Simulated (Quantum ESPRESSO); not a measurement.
# Angle-resolved view of monolayer ScCl

Aim: the bands that angle-resolved photoemission would see on monolayer ScCl, and the vacuum level.

Main program and level: Quantum ESPRESSO 7.5; DFT, PBEsol, plane waves, ultrasoft GBRV pseudopotentials, scalar-relativistic.

## 1. The structure

Symmetry: R-3m, No. 166, trigonal system. The conventional cell has a = 3.473 Å, b = 3.473 Å, c = 26.710 Å, α = 90.00°, β = 90.00°, γ = 120.00°. Sc has 3 Cl at 2.59 Å nearest. Cl has 3 Sc at 2.59 Å nearest. Farther neighbours and most contacts between anions are not listed.

## 2. The crystal that the slab is cut from

The crystal itself, as given and without relaxation, is the reference for what the surface changes.

Input file scf.in:

```
&control
  calculation = 'scf'
  prefix = 'pes'
  outdir = './tmp'
  pseudo_dir = './pp'
  tprnfor = .true.
  tstress = .true.
/
&system
  ibrav = 0
  nat = 4
  ntyp = 2
  ecutwfc = 40.0
  ecutrho = 200.0
  occupations = 'smearing'
  nbnd = 22
  smearing = 'fd'
  degauss = 0.00147
/
&electrons
  conv_thr = 2.4e-08
  mixing_beta = 0.5
  electron_maxstep = 120
/
ATOMIC_SPECIES
Sc 44.9559 sc_pbesol_v1.uspp.F.UPF
Cl 35.4500 cl_pbesol_v1.4.uspp.F.UPF
CELL_PARAMETERS angstrom
 1.736500000 1.002568742 8.903333333
 -1.736500000 1.002568742 8.903333333
 0.000000000 -2.005137485 8.903333333
ATOMIC_POSITIONS crystal
Sc 0.786300000 0.786300000 0.786300000
Sc 0.213700000 0.213700000 0.213700000
Cl 0.608600000 0.608600000 0.608600000
Cl 0.391400000 0.391400000 0.391400000
K_POINTS automatic
8 8 8 0 0 0
```

Started as:

```sh
$ OMP_NUM_THREADS=1 mpirun -n 4 pw.x -nk 4 -in scf.in > scf.out
```

Output:

```text
Program PWSCF v.7.5 starts

     This program is part of the open-source Quantum ESPRESSO suite
     for quantum simulation of materials; please cite
         "P. Giannozzi et al., J. Phys.:Condens. Matter 21 395502 (2009);
         "P. Giannozzi et al., J. Phys.:Condens. Matter 29 465901 (2017);
         "P. Giannozzi et al., J. Chem. Phys. 152 154105 (2020);
          URL
     in publications or presentations arising from this work. More details at

     Parallel version (MPI & OpenMP), running on       4 processor cores
     Number of MPI processes:                 4
     Threads/MPI process:                     1

     MPI processes distributed on     1 nodes
     517671 MiB available memory on the printing compute node when the environment starts

     Current dimensions of program PWSCF are:
     Max number of different atomic species (ntypx) = 10
     Max number of k-points (npk) =  40000
     Max angular momentum in pseudopotentials (lmaxx) =  4
     Message from routine setup:
     using ibrav=0 with symmetry is DISCOURAGED, use correct ibrav instead

     K-points division:     npool     =       4
     Subspace diagonalization in iterative solution of the eigenvalue problem:
     a serial algorithm will be used

     G-vector sticks info
     --------------------
     sticks:   dense  smooth     PW     G-vecs:    dense   smooth      PW
     Sum        1767    1425    469                30009    21523    4161

     Using Slab Decomposition

     bravais-lattice index     =            0
     lattice parameter (alat)  =      17.2463  a.u.
     unit-cell volume          =     627.6094 (a.u.)^3
     number of atoms/cell      =            4
     number of atomic types    =            2
     number of electrons       =        36.00
     number of Kohn-Sham states=           22
     kinetic-energy cutoff     =      40.0000  Ry
     charge density cutoff     =     200.0000  Ry
     scf convergence threshold =      2.4E-08
     mixing beta               =       0.5000
     number of iterations used =            8  plain     mixing
     Exchange-correlation= SLA  PW   PSX  PSC
                           (   1   4  10   8   0   0   0)

     celldm(1)=  17.246266  celldm(2)=   0.000000  celldm(3)=   0.000000
     celldm(4)=   0.000000  celldm(5)=   0.000000  celldm(6)=   0.000000

     crystal axes: (cart. coord. in units of alat)
               a(1) = (   0.190274   0.109855   0.975565 )
               a(2) = (  -0.190274   0.109855   0.975565 )
               a(3) = (   0.000000  -0.219709   0.975565 )

     reciprocal axes: (cart. coord. in units 2 pi/alat)
               b(1) = (  2.627795  1.517158  0.341682 )
               b(2) = ( -2.627795  1.517158  0.341682 )
               b(3) = ( -0.000000 -3.034316  0.341682 )

     PseudoPot. # 1 for Sc read from file:
     ./pp/sc_pbesol_v1.uspp.F.UPF
     Pseudo is Ultrasoft + core correction, Zval = 11.0
     Generated by new atomic code, or converted to UPF format
     Using radial grid of  849 points,  6 beta functions with:
                l(1) =   0
                l(2) =   0
                l(3) =   1
                l(4) =   1
                l(5) =   2
                l(6) =   2
     Q(r) pseudized with  6 coefficients,  rinner =    1.200   1.200   1.200
                                                       1.200   1.200

     PseudoPot. # 2 for Cl read from file:
     ./pp/cl_pbesol_v1.4.uspp.F.UPF
     Pseudo is Ultrasoft + core correction, Zval =  7.0
     Generated by new atomic code, or converted to UPF format
     Using radial grid of  909 points,  6 beta functions with:
                l(1) =   0
                l(2) =   0
                l(3) =   1
                l(4) =   1
                l(5) =   2
                l(6) =   2
     Q(r) pseudized with  8 coefficients,  rinner =    1.300   1.300   1.300
                                                       1.300   1.300

     atomic species   valence    mass     pseudopotential
     Sc               11.00    44.95590     Sc( 1.00)
     Cl                7.00    35.45000     Cl( 1.00)

     12 Sym. Ops., with inversion, found

   Cartesian axes

     site n.     atom                  positions (alat units)
         1        Sc     tau(   1) = (   0.0000000  -0.0000000   2.3012613  )
         2        Sc     tau(   2) = (   0.0000000  -0.0000000   0.6254350  )
         3        Cl     tau(   3) = (  -0.0000000  -0.0000000   1.7811874  )
         4        Cl     tau(   4) = (   0.0000000  -0.0000000   1.1455089  )

     number of k points=    65  Fermi-Dirac smearing, width (Ry)=  0.0015
                       cart. coord. in units 2pi/alat
        k(    1) = (   0.0000000   0.0000000   0.0000000), wk =   0.0039062
        k(    2) = (  -0.0000000  -0.3792895   0.0427103), wk =   0.0234375
        k(    3) = (  -0.0000000  -0.7585790   0.0854205), wk =   0.0234375
        k(    4) = (  -0.0000000  -1.1378685   0.1281308), wk =   0.0234375
        k(    5) = (   0.0000000   1.5171580  -0.1708411), wk =   0.0117188
        k(    6) = (  -0.3284743  -0.1896448   0.0854205), wk =   0.0234375
        k(    7) = (  -0.3284743  -0.5689343   0.1281308), wk =   0.0468750
        k(    8) = (  -0.3284743  -0.9482238   0.1708411), wk =   0.0468750
        k(    9) = (  -0.3284743   1.7068028  -0.1281308), wk =   0.0468750
        k(   10) = (  -0.3284743   1.3275133  -0.0854205), wk =   0.0468750
        k(   11) = (  -0.3284743   0.9482238  -0.0427103), wk =   0.0468750
        k(   12) = (  -0.3284743   0.5689343   0.0000000), wk =   0.0234375
        k(   13) = (  -0.6569487  -0.3792895   0.1708411), wk =   0.0234375
        k(   14) = (  -0.6569487  -0.7585790   0.2135514), wk =   0.0468750
        k(   15) = (  -0.6569487   1.8964475  -0.0854205), wk =   0.0468750
        k(   16) = (  -0.6569487   1.5171580  -0.0427103), wk =   0.0468750
[...]
k(   58) = (   1.9708461   0.3792895  -0.1708411), wk =   0.0234375
        k(   59) = (   1.6423717   0.9482238  -0.1708411), wk =   0.0234375
        k(   60) = (  -0.0000000   0.0000000   0.3843925), wk =   0.0078125
        k(   61) = (   0.0000000   2.6550265   0.0854205), wk =   0.0234375
        k(   62) = (   0.0000000   2.2757370   0.1281308), wk =   0.0234375
        k(   63) = (   2.2993204   1.3275133  -0.2135514), wk =   0.0234375
        k(   64) = (   2.2993204   0.9482238  -0.1708411), wk =   0.0234375
        k(   65) = (   0.0000000   0.0000000  -0.5125233), wk =   0.0039062

     Dense  grid:    30009 G-vectors     FFT dimensions: (  80,  80,  80)

[...]
k =-0.3285 0.9482-0.0427 (  2685 PWs)   bands (ev):

[...]
6.2014   7.3015   7.6183   8.9150   9.2361   9.5852

          k =-0.3285 0.5689 0.0000 (  2681 PWs)   bands (ev):

[...]
5.7752   7.3698   8.0759   9.0048   9.1004   9.2509

          k =-0.6569-0.3793 0.1708 (  2689 PWs)   bands (ev):

[...]
5.8755   7.3357   7.9351   8.8051   9.0520   9.6955

          k =-0.6569-0.7586 0.2136 (  2680 PWs)   bands (ev):

[...]
6.1820   7.3047   7.6433   8.9121   9.2367   9.5881

          k =-0.6569 1.8964-0.0854 (  2687 PWs)   bands (ev):

[...]
6.6227   7.3441   7.3849   9.2654   9.3694   9.5117

          k =-0.6569 1.5172-0.0427 (  2668 PWs)   bands (ev):

[...]
6.9625   7.2240   7.3347   9.2085   9.4973   9.9096

          k =-0.6569 1.1379 0.0000 (  2681 PWs)   bands (ev):

[...]
k =-0.9854-0.5689 0.2563 (  2670 PWs)   bands (ev):

[...]
k =-0.9854 2.0861-0.0427 (  2673 PWs)   bands (ev):

[...]
k =-0.9854 1.7068 0.0000 (  2678 PWs)   bands (ev):

[...]
k = 1.3139 0.7586-0.3417 (  2686 PWs)   bands (ev):

[...]
k =-0.0000 0.0000 0.1281 (  2722 PWs)   bands (ev):

[...]
k =-0.0000-0.3793 0.1708 (  2710 PWs)   bands (ev):

[...]
k =-0.0000-0.7586 0.2136 (  2681 PWs)   bands (ev):

[...]
k = 0.0000 1.8964-0.0854 (  2670 PWs)   bands (ev):

[...]
k = 0.0000 1.5172-0.0427 (  2662 PWs)   bands (ev):

[...]
k = 0.0000 1.1379 0.0000 (  2682 PWs)   bands (ev):

[...]
k = 0.0000 0.7586 0.0427 (  2687 PWs)   bands (ev):

[...]
k =-0.3285-0.1896 0.2136 (  2708 PWs)   bands (ev):

[...]
k =-0.3285-0.5689 0.2563 (  2687 PWs)   bands (ev):

[...]
k =-0.3285 2.0861-0.0427 (  2686 PWs)   bands (ev):

[...]
k =-0.3285 1.7068 0.0000 (  2675 PWs)   bands (ev):

[...]
k =-0.3285 1.3275 0.0427 (  2669 PWs)   bands (ev):

[...]
k =-0.3285 0.9482 0.0854 (  2679 PWs)   bands (ev):

[...]
k =-0.6569-0.3793 0.2990 (  2689 PWs)   bands (ev):

[...]
k =-0.6569 2.2757 0.0000 (  2680 PWs)   bands (ev):

[...]
k =-0.6569 1.8964 0.0427 (  2679 PWs)   bands (ev):

[...]
k =-0.6569 1.5172 0.0854 (  2667 PWs)   bands (ev):

[...]
k =-0.6569 1.1379 0.1281 (  2688 PWs)   bands (ev):

[...]
k = 1.6424 0.9482-0.2990 (  2680 PWs)   bands (ev):

[...]
k = 1.6424 0.5689-0.2563 (  2678 PWs)   bands (ev):

[...]
k = 1.6424 0.1896-0.2136 (  2677 PWs)   bands (ev):

[...]
k = 1.6424-0.1896-0.1708 (  2674 PWs)   bands (ev):

[...]
k = 1.3139 0.7586-0.2136 (  2673 PWs)   bands (ev):

[...]
k = 1.3139 0.3793-0.1708 (  2682 PWs)   bands (ev):

[...]
k = 0.9854 0.5689-0.1281 (  2669 PWs)   bands (ev):

[...]
k =-0.0000 0.0000 0.2563 (  2710 PWs)   bands (ev):

[...]
k =-0.0000-0.3793 0.2990 (  2704 PWs)   bands (ev):

[...]
k = 0.0000 2.2757 0.0000 (  2677 PWs)   bands (ev):

[...]
k = 0.0000 1.8964 0.0427 (  2677 PWs)   bands (ev):

[...]
k = 0.0000 1.5172 0.0854 (  2656 PWs)   bands (ev):

[...]
k =-0.3285-0.1896 0.3417 (  2703 PWs)   bands (ev):

[...]
k =-0.3285 2.4654 0.0427 (  2682 PWs)   bands (ev):

[...]
k =-0.3285 2.0861 0.0854 (  2678 PWs)   bands (ev):

[...]
k =-0.3285 1.7068 0.1281 (  2674 PWs)   bands (ev):

[...]
k = 1.9708 1.1379-0.2563 (  2678 PWs)   bands (ev):

[...]
k = 1.9708 0.7586-0.2136 (  2678 PWs)   bands (ev):

[...]
k = 1.9708 0.3793-0.1708 (  2674 PWs)   bands (ev):

[...]
k = 1.6424 0.9482-0.1708 (  2666 PWs)   bands (ev):

[...]
k =-0.0000 0.0000 0.3844 (  2707 PWs)   bands (ev):

[...]
k = 0.0000 2.6550 0.0854 (  2704 PWs)   bands (ev):

[...]
5.7297   7.3523   8.4588   8.8315   9.0362   9.2303

          k = 0.0000 2.2757 0.1281 (  2671 PWs)   bands (ev):

   -42.1212 -42.0955 -20.9146 -20.8875 -20.8186 -20.8008 -20.7504 -20.7301
    -9.1884  -9.0513   1.7710   2.0667   2.4357   2.5544   3.3688   3.4644
     5.9067   7.3762   7.9259   8.7692   9.0532   9.5192

          k = 2.2993 1.3275-0.2136 (  2701 PWs)   bands (ev):

   -42.1313 -42.0992 -20.9336 -20.8161 -20.7818 -20.7630 -20.7395 -20.7331
    -9.3759  -9.2138   1.5312   2.0531   3.1949   3.2660   3.5732   3.6347
     5.7407   7.3477   8.4638   8.8329   9.0272   9.2296

          k = 2.2993 0.9482-0.1708 (  2680 PWs)   bands (ev):

   -42.1243 -42.0965 -20.9174 -20.8623 -20.8204 -20.7807 -20.7535 -20.7286
    -9.2452  -9.0992   1.7194   2.1845   2.6635   2.6706   3.3848   3.4312
     5.8569   7.3847   8.0814   8.9595   9.1190   9.1523

          k = 0.0000 0.0000-0.5125 (  2698 PWs)   bands (ev):

   -42.1353 -42.1008 -20.9444 -20.7736 -20.7736 -20.7485 -20.7352 -20.7352
    -9.4489  -9.2807   1.4231   1.9142   3.6643   3.6643   3.7039   3.7039
     5.6736   7.2622   8.7755   8.7755   8.9653   9.2866

     the Fermi energy is     7.3510 ev

!    total energy              =    -255.31259528 Ry
     estimated scf accuracy    <          3.6E-10 Ry
     smearing contrib. (-TS)   =      -0.00138550 Ry
     internal energy E=F+TS    =    -255.31120977 Ry

     The total energy is F=E-TS. E is the sum of the following terms:
     one-electron contribution =    -115.62281714 Ry
     hartree contribution      =      67.07532348 Ry
     xc contribution           =     -45.11135698 Ry
     ewald contribution        =    -161.65235914 Ry

     convergence has been achieved in  11 iterations

     negative rho (up, down):  2.988E-02 0.000E+00

     Forces acting on atoms (cartesian axes, Ry/au):

     atom    1 type  1   force =     0.00000000   -0.00000000   -0.01620105
     atom    2 type  1   force =    -0.00000000    0.00000000    0.01620105
     atom    3 type  2   force =     0.00000000   -0.00000000   -0.01599996
     atom    4 type  2   force =    -0.00000000    0.00000000    0.01599996

     Total force =     0.032202     Total SCF correction =     0.000075

     Computing stress (Cartesian axis) and pressure

     negative rho (up, down):  2.988E-02 0.000E+00
          total   stress  (Ry/bohr**3)                   (kbar)     P=      -17.37
  -0.00011538   0.00000000  -0.00000000          -16.97        0.00       -0.00
  -0.00000000  -0.00011538  -0.00000000           -0.00      -16.97       -0.00
  -0.00000000  -0.00000000  -0.00012343           -0.00       -0.00      -18.16

     XML data file, charge density, pseudopotentials, collected wavefunctions

     Called by init_run:

     Called by electrons:

     Called by c_bands:

     Called by *egterg:

     Called by h_psi:
                                        0.00s GPU  (     959 calls)

     General routines

     Parallel routines

=------------------------------------------------------------------------------=
   JOB DONE.
=------------------------------------------------------------------------------=
```

The job ended after 75 s (4 MPI ranks of Intel Xeon 6975P-C (Granite Rapids), shared host; 5 min of CPU time).

Numbers from this step:

| Item | Value |
| --- | --- |
| free energy | -3473.7048 eV |
| Fermi energy | 7.351 eV |
| pressure | -1.737 GPa |

The run ends at a pressure of -1.74 GPa, with forces up to 0.42 eV/Å.

(Continued in part 2 of 12.)

[Logs are printed without paths, hosts, clocks, repeated set-up lines and the standing remarks that a program may print on its own settings, such as how far it seeks lower states.]

[Hosts, paths, dates, database ids (printed as entryN), source tags and the programs' standing remarks are cut or masked in the printed files.]

[Maps of the electrostatic potential energy from the unnamed code leave out the sawtooth potential of an applied field or a dipole correction, so their vacuum need not be flat; work functions include it.]
